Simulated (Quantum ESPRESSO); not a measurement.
**NaTbS2: a ladder in cutoff, mesh and threshold together**

One start of NaTbS2 is run at each rung of cutoff, mesh and threshold together.

Program: Quantum ESPRESSO 7.5. Level of theory: PBE; plane waves with SSSP 1.3 efficiency PBE potentials, no spin-orbit coupling (settings of the first rung). Results are calculated unless marked as measured.

Report form: the programs' logs are mostly left out.

## Step 1: Set-up

Symmetry: R-3m, No. 166, trigonal system. Conventional cell: a = 3.989 Å, b = 3.989 Å, c = 19.781 Å, α = 90.00°, β = 90.00°, γ = 120.00°. Nearest to Na lie 6 S at 2.91 Å. Nearest to Tb lie 6 S at 2.76 Å. Nearest to S lie 3 Tb at 2.76 Å and 3 Na at 2.91 Å. Farther neighbours and most contacts between anions are not listed.

The cell comes from Materials Project 2023-11-01, a database of computed structures, and need not be the stable phase.

## Step 2: Rung 1, start ferro +

ASE passes magmoms on as starting_magnetization. pw.x reads values of 1 or more as Bohr magnetons; where all are smaller, it reads them as fractions of the valence charge.

The input, pw.py:

```python
from ase import Atoms
from ase.calculators.espresso import Espresso, EspressoProfile

atoms = Atoms(['Na', 'Tb', 'S', 'S'],
    cell=[[1.99464817, 1.15161066, 6.59358693],
         [-1.99464817, 1.15161066, 6.59358693],
         [0.0, -2.30322132, 6.59358693]],
    scaled_positions=[[0.5, 0.5, 0.5],
         [0.0, 0.0, 0.0],
         [0.7432487, 0.7432487, 0.7432487],
         [0.2567513, 0.2567513, 0.2567513]],
    pbc=True,
    magmoms=[0.0, 6.0, 0.0, 0.0])
input_data = {
    'control': {'calculation': 'scf', 'prefix': 'pwscf', 'outdir': './tmp', 'disk_io': 'nowf', 'tprnfor': True, 'tstress': True},
    'system': {'ecutwfc': 28.0, 'ecutrho': 220.0, 'nbnd': 31, 'occupations': 'smearing', 'smearing': 'fd', 'degauss': 0.03674932, 'nspin': 2},
    'electrons': {'conv_thr': 4e-06, 'electron_maxstep': 150, 'mixing_beta': 0.3, 'mixing_ndim': 4},
}
atoms.calc = Espresso(
    profile=EspressoProfile(command='mpirun -n 4 pw.x -nk 4', pseudo_dir='pseudo'),
    pseudopotentials={'Tb': 'Tb.paw.z_19.atompaw.wentzcovitch.v1.2.upf', 'S': 's_pbe_v1.4.uspp.F.UPF', 'Na': 'na_pbe_v1.5.uspp.F.UPF'},
    input_data=input_data,
    kpts=(4, 4, 4),
    koffset=(0, 0, 0))
atoms.get_potential_energy()
energy = atoms.calc.results['free_energy']
print(f'free energy: {energy:.6f} eV')
print('site moments (muB):', atoms.get_magnetic_moments().round(3))
```

The input, espresso.pwi:

```
&CONTROL
   calculation      = 'scf'
   tstress          = .true.
   tprnfor          = .true.
   outdir           = './tmp'
   prefix           = 'pwscf'
   disk_io          = 'nowf'
   pseudo_dir       = 'pseudo'
/
&SYSTEM
   nbnd             = 31
   ecutwfc          = 28.0
   ecutrho          = 220.0
   occupations      = 'smearing'
   degauss          = 0.03674932
   smearing         = 'fd'
   nspin            = 2
   starting_magnetization(1) = 0.0
   starting_magnetization(2) = 6.0
   starting_magnetization(3) = 0.0
   ntyp             = 3
   nat              = 4
   ibrav            = 0
/
&ELECTRONS
   electron_maxstep = 150
   conv_thr         = 4e-06
   mixing_beta      = 0.3
   mixing_ndim      = 4
/
&IONS
/
&CELL
/
&FCP
/
&RISM
/
ATOMIC_SPECIES
Na  22.98976928 na_pbe_v1.5.uspp.F.UPF
Tb  158.92535 Tb.paw.z_19.atompaw.wentzcovitch.v1.2.upf
S  32.06 s_pbe_v1.4.uspp.F.UPF

K_POINTS automatic
4 4 4  0 0 0

CELL_PARAMETERS angstrom
1.99464817000000 1.15161066000000 6.59358693000000
-1.99464817000000 1.15161066000000 6.59358693000000
0.00000000000000 -2.30322132000000 6.59358693000000

ATOMIC_POSITIONS angstrom
Na  0.0000000000 0.0000000000 9.8903803950  
Tb  0.0000000000 0.0000000000 0.0000000000  
S  0.0000000000 0.0000000000 14.7020247422  
S  -0.0000000000 -0.0000000000 5.0787360478
```

Launch:

```console
$ OMP_NUM_THREADS=1 python3 pw.py > pw.log
```

Wall time 41 s (4 MPI ranks of Arm Neoverse V1, shared host); peak memory 0.74 GiB.

Spin moment in the atom's sphere by atom:

```csv
atom,spin moment in the atom's sphere (μB)
Na1,0.00
Tb2,5.78
S3,-0.01
S4,-0.01
```

Numbers from this step:

```
magnetization : 5.846 μB
final state   : ferromagnetic
```

## Step 3: Rung 2, start ferro +

pw.py, as its differences from that of step 2:

```diff
@@ -15,4 +15,4 @@
     'control': {'calculation': 'scf', 'prefix': 'pwscf', 'outdir': './tmp', 'disk_io': 'nowf', 'tprnfor': True, 'tstress': True},
-    'system': {'ecutwfc': 28.0, 'ecutrho': 220.0, 'nbnd': 31, 'occupations': 'smearing', 'smearing': 'fd', 'degauss': 0.03674932, 'nspin': 2},
-    'electrons': {'conv_thr': 4e-06, 'electron_maxstep': 150, 'mixing_beta': 0.3, 'mixing_ndim': 4},
+    'system': {'ecutwfc': 38.0, 'ecutrho': 300.0, 'nbnd': 31, 'occupations': 'smearing', 'smearing': 'fd', 'degauss': 0.03674932, 'nspin': 2},
+    'electrons': {'conv_thr': 4e-07, 'electron_maxstep': 150, 'mixing_beta': 0.3, 'mixing_ndim': 4},
 }
```

Launch:

```console
$ OMP_NUM_THREADS=1 python3 pw.py > pw.log
```

Wall time 68 s (4 MPI ranks); peak memory 1.1 GiB; 4.5 min of CPU time.

Spin moment in the atom's sphere by atom:

```csv
atom,spin moment in the atom's sphere (μB)
Na1,0.00
Tb2,5.78
S3,-0.01
S4,-0.01
```

This step gave:

```yaml
magnetization: 5.842 μB
final_state: ferromagnetic
```

## Step 4: Rung 3, start ferro +

pw.py, as its differences from that of step 3:

```diff
@@ -15,4 +15,4 @@
     'control': {'calculation': 'scf', 'prefix': 'pwscf', 'outdir': './tmp', 'disk_io': 'nowf', 'tprnfor': True, 'tstress': True},
-    'system': {'ecutwfc': 38.0, 'ecutrho': 300.0, 'nbnd': 31, 'occupations': 'smearing', 'smearing': 'fd', 'degauss': 0.03674932, 'nspin': 2},
-    'electrons': {'conv_thr': 4e-07, 'electron_maxstep': 150, 'mixing_beta': 0.3, 'mixing_ndim': 4},
+    'system': {'ecutwfc': 50.0, 'ecutrho': 400.0, 'nbnd': 31, 'occupations': 'smearing', 'smearing': 'fd', 'degauss': 0.03674932, 'nspin': 2},
+    'electrons': {'conv_thr': 8e-09, 'electron_maxstep': 150, 'mixing_beta': 0.3, 'mixing_ndim': 4},
 }
@@ -22,3 +22,3 @@
     input_data=input_data,
-    kpts=(4, 4, 4),
+    kpts=(6, 6, 6),
     koffset=(0, 0, 0))
```

Launch:

```console
$ OMP_NUM_THREADS=1 python3 pw.py > pw.log
```

Run time: 2.5 min. Hardware: 4 MPI ranks; peak memory 1.7 GiB.

Numbers from this step:

```yaml
magnetization: 5.843 μB
final_state: ferromagnetic
largest_moment: 5.781 μB
```

## Step 5: Rung 4, start ferro +

pw.py, as its differences from that of step 4:

```diff
@@ -15,4 +15,4 @@
     'control': {'calculation': 'scf', 'prefix': 'pwscf', 'outdir': './tmp', 'disk_io': 'nowf', 'tprnfor': True, 'tstress': True},
-    'system': {'ecutwfc': 50.0, 'ecutrho': 400.0, 'nbnd': 31, 'occupations': 'smearing', 'smearing': 'fd', 'degauss': 0.03674932, 'nspin': 2},
-    'electrons': {'conv_thr': 8e-09, 'electron_maxstep': 150, 'mixing_beta': 0.3, 'mixing_ndim': 4},
+    'system': {'ecutwfc': 65.0, 'ecutrho': 520.0, 'nbnd': 31, 'occupations': 'smearing', 'smearing': 'fd', 'degauss': 0.03674932, 'nspin': 2},
+    'electrons': {'conv_thr': 4e-10, 'electron_maxstep': 150, 'mixing_beta': 0.3, 'mixing_ndim': 4},
 }
@@ -22,3 +22,3 @@
     input_data=input_data,
-    kpts=(6, 6, 6),
+    kpts=(8, 8, 8),
     koffset=(0, 0, 0))
```

Launch:

```console
$ OMP_NUM_THREADS=1 python3 pw.py > pw.log
```

Elapsed: 9.2 min, on 4 MPI ranks; peak memory 2.3 GiB; 37 min of CPU time.

Numbers from this step:

- magnetization: 5.843 μB
- final state: ferromagnetic
- largest moment: 5.781 μB

## Step 6: The rungs together

Ladder, by row:

```csv
rung,cutoff (eV),mesh,state from the first start,"moment, first (μB)",CPU time (s)
1,381,4x4x4,ferromagnetic,5.783,161.5
2,517,4x4x4,ferromagnetic,5.779,271.6
3,680,6x6x6,ferromagnetic,5.781,596.3
4,884,8x8x8,ferromagnetic,5.781,2197
```

## Step 7: Results

```yaml
range_of_the_largest_moment_first_start: 5.78 to 5.78 μB
range_of_cpu_time: 2.7 min to 37 min
first_rung_that_agrees_with_the_last_margins_below: 1
```

From rung 1 on the states are those of the last rung, the moments stay within 0.03 μB of it; rung 1 took 7.3 % of its CPU time. Open 4f shells have many stationary orbital fillings, so the state need not be the lowest, and spin-only moments miss the orbital part. Without a U the 4f states are treated as itinerant, which they seldom are. Energies are free energies at an electronic temperature of 5800 K, which lowers moments and differences where the moments are itinerant.

[Logs and program files are shortened in this print: banners, set-up blocks, solver, clock and traceback lines can be left out without a mark of their own.]

[Logs are printed without paths, hosts, clocks, repeated set-up lines and the standing remarks that a program may print on its own settings, such as how far it seeks lower states.]

[Hosts, paths, dates, database ids (printed as entryN), source tags and the programs' standing remarks are cut or masked in the printed files.]

[Where a cell is said to come from a database of computed structures, the database is the Materials Project.]
